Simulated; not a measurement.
# NdPd3: spectral function in the small cell's zone, part 2 of 3

Wanted: the spectral function A(k,E) of NdPd3 along the parent's path. Spin–orbit coupling is left out of the bands unless a step names it.

DFT, LDA+U, plane-wave PAW, default files, scalar-relativistic (the session's first sound run).

So far: Set-up; Unfolding onto the small cell.

In doubt: a part-filled 4f shell, where there is one, can sit in one of many states, so energies may not be the lowest and differences between runs may mislead.

## 2. Unfolding onto the small cell (continued)

The electronic bands at the labelled points (eV, zero at the Fermi level; # counts the bands kept):

| point | up #17 | up #18 | up #19 | up #20 | down #14 | down #15 | down #16 | down #17 |
| --- | --- | --- | --- | --- | --- | --- | --- | --- |
| Γ | -0.12 | -0.12 | -0.12 | 2.04 | -0.14 | -0.14 | -0.14 | 3.46 |
| halfway | -1.01 | -0.90 | -0.12 | 0.89 | -1.05 | -0.91 | -0.13 | 0.98 |
| X | -1.43 | -1.33 | -0.86 | -0.12 | -1.42 | -1.30 | -0.94 | -0.13 |
| halfway | -1.53 | -1.25 | -0.78 | -0.74 | -1.60 | -1.28 | -0.79 | -0.76 |
| M | -1.62 | -1.44 | -1.35 | -0.90 | -1.74 | -1.74 | -1.36 | -0.69 |
| halfway | -1.20 | -1.08 | -0.57 | 0.42 | -1.29 | -1.10 | -0.59 | 0.53 |
| Γ | -0.12 | -0.12 | -0.12 | 2.04 | -0.14 | -0.14 | -0.14 | 3.46 |
| halfway | -1.32 | -1.32 | -0.36 | 0.47 | -1.43 | -1.43 | -0.37 | 0.66 |
| R | -0.44 | -0.44 | 0.81 | 2.02 | -0.45 | -0.45 | 0.83 | 2.57 |
| halfway | -1.65 | -1.50 | -0.55 | -0.22 | -1.63 | -1.46 | -0.56 | -0.11 |
| X | -1.43 | -1.33 | -0.86 | -0.12 | -1.42 | -1.30 | -0.94 | -0.13 |
| jump to R | -0.44 | -0.44 | 0.81 | 2.02 | -0.45 | -0.45 | 0.83 | 2.57 |
| halfway | -1.17 | -1.17 | -0.80 | 0.65 | -1.15 | -1.12 | -0.81 | 0.87 |
| M | -1.62 | -1.44 | -1.35 | -0.90 | -1.74 | -1.74 | -1.36 | -0.69 |

Of the projections kept (Nd s, Nd d, Nd f, Pd s, Pd d, not projected), the largest for each band there; the rest of the weight can lie on other orbitals:

| point | up #17 | up #18 | up #19 | up #20 | down #14 | down #15 | down #16 | down #17 |
| --- | --- | --- | --- | --- | --- | --- | --- | --- |
| Γ | Pd d 1.00 | Pd d 1.00 | Pd d 1.00 | Nd f 0.99 | Pd d 1.00 | Pd d 1.00 | Pd d 1.00 | Nd f 0.85 |
| X | Pd d 0.74 | not projected 0.54 | Pd d 0.97 | Pd d 1.00 | Pd d 0.72 | not projected 0.71 | Pd d 0.99 | Pd d 1.00 |
| M | Pd d 0.95 | Pd d 0.92 | Pd d 1.00 | Nd d 0.75 | Pd d 0.96 | Pd d 0.97 | Pd d 1.00 | Nd d 0.74 |
| Γ | Pd d 1.00 | Pd d 1.00 | Pd d 1.00 | Nd f 0.99 | Pd d 1.00 | Pd d 1.00 | Pd d 1.00 | Nd f 0.85 |
| R | Pd d 1.00 | Pd d 1.00 | not projected 0.88 | Nd f 0.87 | Pd d 1.00 | Pd d 1.00 | not projected 0.92 | Nd d 0.56 |
| X | Pd d 0.74 | not projected 0.54 | Pd d 0.97 | Pd d 1.00 | Pd d 0.72 | not projected 0.71 | Pd d 0.99 | Pd d 1.00 |

Peaks of A(k,E) at the labelled points: for each region the eleven nearest the zero at most, each over 6 % of that point's highest, and the highest may be left out; weight and spread sum the levels within three half widths or 0.3 eV, so near peaks share levels. Peaks of the spectral function, the first 40 of 46 rows:

| point | weight on | E (eV) | A (1/eV) | weight near the peak | rms spread of levels (eV) |
| --- | --- | --- | --- | --- | --- |
| Γ | total | -5.93 | 3.502 | 1.768 | 0.044 |
| Γ | total | -4.87 | 0.628 | 0.195 | 0.031 |
| Γ | total | -4.23 | 2.042 | 0.975 | 0.048 |
| Γ | total | -2.33 | 10.2 | 4.774 | 0.009 |
| Γ | total | -1.05 | 6.031 | 2.77 | 0 |
| Γ | total | 2.05 | 2.211 | 1.025 | 0.015 |
| X | total | -4.87 | 3.035 | 1.268 | 0.032 |
| X | total | -4.29 | 6.464 | 3.342 | 0.055 |
| X | total | -2.33 | 0.963 | 0.409 | 0.009 |
| X | total | -1.05 | 1.151 | 0.41 | 0 |
| X | total | -0.57 | 1.95 | 1.667 | 0.22 |
| X | total | -0.13 | 4.428 | 2.333 | 0.157 |
| X | total | 2.05 | 2.165 | 0.992 | 0.015 |
| U | total | -4.05 | 2.821 | 2.494 | 0.256 |
| U | total | -3.61 | 2.217 | 2.842 | 0.283 |
| U | total | -3.27 | 3.654 | 2.129 | 0.16 |
| U | total | -2.61 | 0.841 | 0.221 | 0.021 |
| U | total | -1.95 | 1.181 | 0.367 | 0.051 |
| U | total | -1.43 | 4.555 | 2.621 | 0.148 |
| U | total | -0.57 | 2.049 | 0.836 | 0.01 |
| U | total | 0.47 | 0.548 | 0.228 | 0.056 |
| U | total | 2.13 | 2.625 | 1.254 | 0.048 |
| K | total | -4.05 | 2.821 | 2.494 | 0.256 |
| K | total | -3.61 | 2.217 | 2.842 | 0.283 |
| K | total | -3.27 | 3.654 | 2.129 | 0.16 |
| K | total | -2.61 | 0.841 | 0.221 | 0.021 |
| K | total | -1.95 | 1.181 | 0.367 | 0.051 |
| K | total | -1.43 | 4.555 | 2.621 | 0.148 |
| K | total | -0.57 | 2.049 | 0.836 | 0.01 |
| K | total | 0.47 | 0.548 | 0.228 | 0.056 |
| K | total | 2.13 | 2.625 | 1.254 | 0.048 |
| L | total | -4.65 | 3.338 | 1.5 | 0.023 |
| L | total | -4.15 | 2.285 | 1.25 | 0.11 |
| L | total | -2.81 | 3.512 | 1.5 | 0.003 |
| L | total | -2.15 | 4.715 | 2.5 | 0.066 |
| L | total | -0.45 | 3.269 | 1.5 | 0.006 |
| L | total | 0.83 | 1.195 | 0.5 | 0.009 |
| L | total | 2.05 | 2.509 | 1.75 | 0.207 |
| L | total | 2.51 | 3.176 | 2.25 | 0.214 |
| W | total | -4.31 | 1.568 | 0.941 | 0.179 |

The DOS has structure finer than the step of the table below, so its rows give means over 1 eV, whole bins alone (the curve runs from -20.2 to 2.27 eV). Peaks (eV: height): total -18.5: 12.4, -4.3: 14.1, -2.0: 17.4, 2.2: 23.9; Pd 4d -3.6: 8.05, -3.0: 8.36, -2.0: 15.7, -0.5: 5.01; Nd 5d -3.8: 1.40, -2.0: 0.993, -0.5: 0.619; Nd 4f -4.3: 10.2, 2.2: 18.5; Nd 6s -4.5: 0.398, -4.2: 0.413, -3.5: 0.360, -0.5: 0.326.

* holds the states left over by the projection beside any projected weight of its own, shared among the starred shells. The DOS by E, zero at the Fermi level; means over each step; 7 of 9 lines; values in states/eV/cell:

| E (eV) | total | Pd 4d | Nd 5d | Nd 4f | Nd 6s | Pd 5p* | Nd 6p* |
| --- | --- | --- | --- | --- | --- | --- | --- |
| -19 | 2.25 | 0.0376 | 0.0116 | 4.0e-4 | 0.00714 | 0.00139 | 0 |
| -18 | 3.32 | 0.0619 | 0.0175 | 5.2e-4 | 0.00990 | 0.00213 | 0 |
| -17 | 0.432 | 0.00930 | 0.00138 | 7.0e-5 | 3.1e-4 | 2.6e-4 | 0 |
| -16 | 0 | 0 | 0 | 0 | 0 | 0 | 0 |
| -15 | 0 | 0 | 0 | 0 | 0 | 0 | 0 |
| -14 | 0 | 0 | 0 | 0 | 0 | 0 | 0 |
| -13 | 0 | 0 | 0 | 0 | 0 | 0 | 0 |
| -12 | 0 | 0 | 0 | 0 | 0 | 0 | 0 |
| -11 | 0 | 0 | 0 | 0 | 0 | 0 | 0 |
| -10 | 0 | 0 | 0 | 0 | 0 | 0 | 0 |
| -9 | 0 | 0 | 0 | 0 | 0 | 0 | 0 |
| -8 | 0 | 0 | 0 | 0 | 0 | 0 | 0 |
| -7 | 0 | 0 | 0 | 0 | 0 | 0 | 0 |
| -6 | 0.0476 | 0.00203 | 4.2e-4 | 2.3e-5 | 0.0395 | 6.9e-4 | 4.1e-4 |
| -5 | 1.26 | 0.355 | 0.120 | 0.463 | 0.264 | 0.0145 | 0.00807 |
| -4 | 9.28 | 5.32 | 1.03 | 2.36 | 0.341 | 0.100 | 0.0532 |
| -3 | 7.37 | 6.45 | 0.505 | 0.136 | 0.144 | 0.0642 | 0.0567 |
| -2 | 10.9 | 9.72 | 0.672 | 0.126 | 0.109 | 0.135 | 0.106 |
| -1 | 5.59 | 4.92 | 0.344 | 0.0591 | 0.0981 | 0.109 | 0.0425 |
| 0 | 2.01 | 1.18 | 0.434 | 0.0187 | 0.243 | 0.0925 | 0.0310 |
| 1 | 0.400 | 0.0471 | 0.165 | 0.0206 | 0.0886 | 0.0567 | 0.0203 |

Simulated valence spectra by photon energy, shown to 13 eV, since a deeper line would dwarf them at some energies; the 100 % can be that line's tail at the edge; this run's widths, added to any smearing of the DOS itself: Gaussian 0.35 eV, Lorentzian 0.2 eV. Table of intensity by binding energy, zero at the Fermi level; values in % of the maximum within 13 eV:

| binding energy (eV) | 21.2 eV | 40.8 eV | 1486.7 eV | 5414.7 eV |
| --- | --- | --- | --- | --- |
| -1 | 1.26 | 1.19 | 1.22 | 1.27 |
| 0 | 12.1 | 9.76 | 10.1 | 11.4 |
| 1 | 43.9 | 44.2 | 44.2 | 44.3 |
| 2 | 99.5 | 99.5 | 99.5 | 99.5 |
| 3 | 68.3 | 67.1 | 67.7 | 67.8 |
| 4 | 65.6 | 57.1 | 64.9 | 61.9 |
| 5 | 6.55 | 5.56 | 7.35 | 7.90 |
| 6 | 1.21 | 1.12 | 1.32 | 1.50 |
| 7 | 0.597 | 0.561 | 0.638 | 0.690 |
| 8 | 0.368 | 0.352 | 0.400 | 0.474 |
| 9 | 0.252 | 0.246 | 0.284 | 0.383 |
| 10 | 0.184 | 0.186 | 0.221 | 0.350 |
| 11 | 0.141 | 0.148 | 0.187 | 0.359 |
| 12 | - | 0.126 | 0.172 | 0.408 |

Maxima picked by a test of local sharpness, so broad peaks and shoulders can be missing; peaks within 0.45 eV of a curve's cut are left out. Valence peaks, by row:

| photon energy (eV) | binding energy (eV) | height (% of the maximum within 13 eV) | main shell | its share (%) |
| --- | --- | --- | --- | --- |
| 21.2 | 3.65 | 78.5 | Pd 4d | 78.82 |
| 21.2 | 2 | 100 | Pd 4d | 88.97 |
| 40.8 | 18.55 | 18.46 | Nd 5p | 95.27 |
| 40.8 | 17.6 | 18.05 | Nd 5p | 94.57 |
| 40.8 | 3.55 | 72.28 | Pd 4d | 95.81 |
| 40.8 | 2 | 100 | Pd 4d | 98.19 |
| 1487 | 18.55 | 52.92 | Nd 5p | 98.28 |
| 1487 | 17.6 | 51.52 | Nd 5p | 98.01 |
| 1487 | 3.6 | 74.74 | Pd 4d | 90.67 |
| 1487 | 2 | 100 | Pd 4d | 96.45 |
| 5415 | 18.55 | 270.2 | Nd 5p | 99.61 |
| 5415 | 17.6 | 262.5 | Nd 5p | 99.55 |
| 5415 | 3.6 | 75.82 | Pd 4d | 87.11 |
| 5415 | 2 | 100 | Pd 4d | 94 |

Shapes are the site's partial DOS without matrix elements, which overweights lines from ligand s bands. Table of intensity, Pd L-beta2 by emission energy less the core level's binding energy, zero at the Fermi level; read off at these points:

| emission energy less the core level's binding energy (eV) | intensity, Pd L-beta2 (% of the unpolarised maximum) |
| --- | --- |
| -20.00 | 0.837 |
| -19.50 | 0.964 |
| -19.00 | 1.12 |
| -18.50 | 1.26 |
| -18.00 | 1.35 |
| -17.50 | 1.36 |
| -17.00 | 1.31 |
| -16.50 | 1.27 |
| -16.00 | 1.27 |
| -15.50 | 1.31 |
| -15.00 | 1.37 |
| -14.50 | 1.46 |
| -14.00 | 1.58 |
| -13.50 | 1.71 |
| -13.00 | 1.87 |
| -12.50 | 2.06 |
| -12.00 | 2.27 |
| -11.50 | 2.53 |
| -11.00 | 2.84 |
| -10.50 | 3.22 |
| -10.00 | 3.67 |
| -9.50 | 4.23 |
| -9.00 | 4.93 |
| -8.50 | 5.83 |
| -8.00 | 7.01 |
| -7.50 | 8.60 |
| -7.00 | 10.8 |
| -6.50 | 14.0 |
| -6.00 | 18.8 |
| -5.50 | 26.2 |
| -5.00 | 37.4 |
| -4.50 | 52.5 |
| -4.00 | 69.2 |
| -3.50 | 83.6 |
| -3.00 | 93.5 |
| -2.50 | 99.1 |
| -2.22 | 100.0 |
| -2.00 | 99.0 |
| -1.50 | 90.6 |
| -1.00 | 75.7 |
| -0.50 | 58.5 |
| 0.00 | 42.6 |
| 0.50 | 30.0 |
| 1.00 | 21.3 |

Shapes are the site's partial DOS without matrix elements, which overweights lines from ligand s bands. Emission peaks, by row:

| line | energy (eV) | height (%) |
| --- | --- | --- |
| Pd L-beta2 | -2.25 | 100 |

The spectra weight each projected shell by its atomic cross section (Dirac–Hartree–Slater) and angular factor, for linear light with the analyser at 10° from the polarisation. Broadening, on top of any smearing of the DOS itself: a Gaussian of 0.35 eV and a Lorentzian of 0.2 eV plus 0 times the binding energy (full widths), Fermi edge at 77 K. Curves are cut 10 eV under the photon energy, above any shell that the free atom's threshold puts out of reach, or at the lower edge of the window: 11.2 eV at 21.2 eV, 20.2 eV at 40.8 eV, 20.2 eV at 1486.7 eV and 20.2 eV at 5414.7 eV. A star in tables and legends marks shells that hold the states left over by the projection (1.3 % of the filled ones), a stand-in for orbitals that the files don't project on. Dipole terms alone, which is rough above 3 keV; no background, satellites or final-state effects.

How the area divides among the shells (%):

| shell | 21.2 eV | 40.8 eV | 1486.7 eV | 5414.7 eV |
| --- | --- | --- | --- | --- |
| Nd 5p | 0.0 | 7.1 | 17.7 | 53.0 |
| Nd 5d | 14.7 | 1.9 | 2.6 | 2.8 |
| Nd 4f | 2.8 | 2.9 | 6.2 | 1.3 |
| Pd 4d | 82.2 | 88.1 | 73.0 | 41.2 |

States with weight above 0.08 nearest the zero at Γ of the zone, within the window kept, -6.0 to 2.6 eV (levels that the program groups as degenerate share a row):

| E (eV) | weight, total | spin |
| --- | --- | --- |
| -4.84 | 0.10 | down |
| -4.35 | 0.10 | up |
| -4.31 | 0.12 | down |
| -4.22 | 0.71 | up |
| -2.34 | 2.40 | up |
| -2.33 | 2.37 | down |
| -1.05 | 1.38 | down |
| -1.05 | 1.39 | up |
| 2.04 | 0.74 | up |
| 2.07 | 0.28 | up |

States with weight above 0.08 nearest the zero at X of the zone, within the window kept, -6.0 to 2.6 eV (levels that the program groups as degenerate share a row):

| E (eV) | weight, total | spin |
| --- | --- | --- |
| -2.34 | 0.20 | up |
| -2.33 | 0.21 | down |
| -1.05 | 0.21 | down |
| -1.05 | 0.20 | up |
| -0.59 | 0.33 | down |
| -0.58 | 0.33 | up |
| -0.14 | 1.00 | down |
| -0.12 | 1.00 | up |
| 2.04 | 0.75 | up |
| 2.07 | 0.24 | up |

At this lattice the functional leaves a pressure of -4.5 GPa, which narrows the bands against the functional's own equilibrium. At the Fermi level the DOS is 1.17 states/eV a cell, and on the broadened curves Nd 5d holds 41 % of the total there.

Cost of the run (SCF, states at listed k-points, bands and DOS, LDA+U, spin-polarised, NdPd3, 4 atoms, k-mesh 8×8×8, cutoff 420 eV, dense mesh 12×12×12): 36 s of wall time on 4 threads of Arm Neoverse V1, shared host.

(Part 2 of 3 ends here.)

[Hosts, paths, dates, database ids (printed as entryN), source tags and the programs' standing remarks are cut or masked in the printed files.]

[Maps of the electrostatic potential energy from the program leave out the sawtooth potential of an applied field or a dipole correction, so their vacuum need not be flat; work functions include it.]
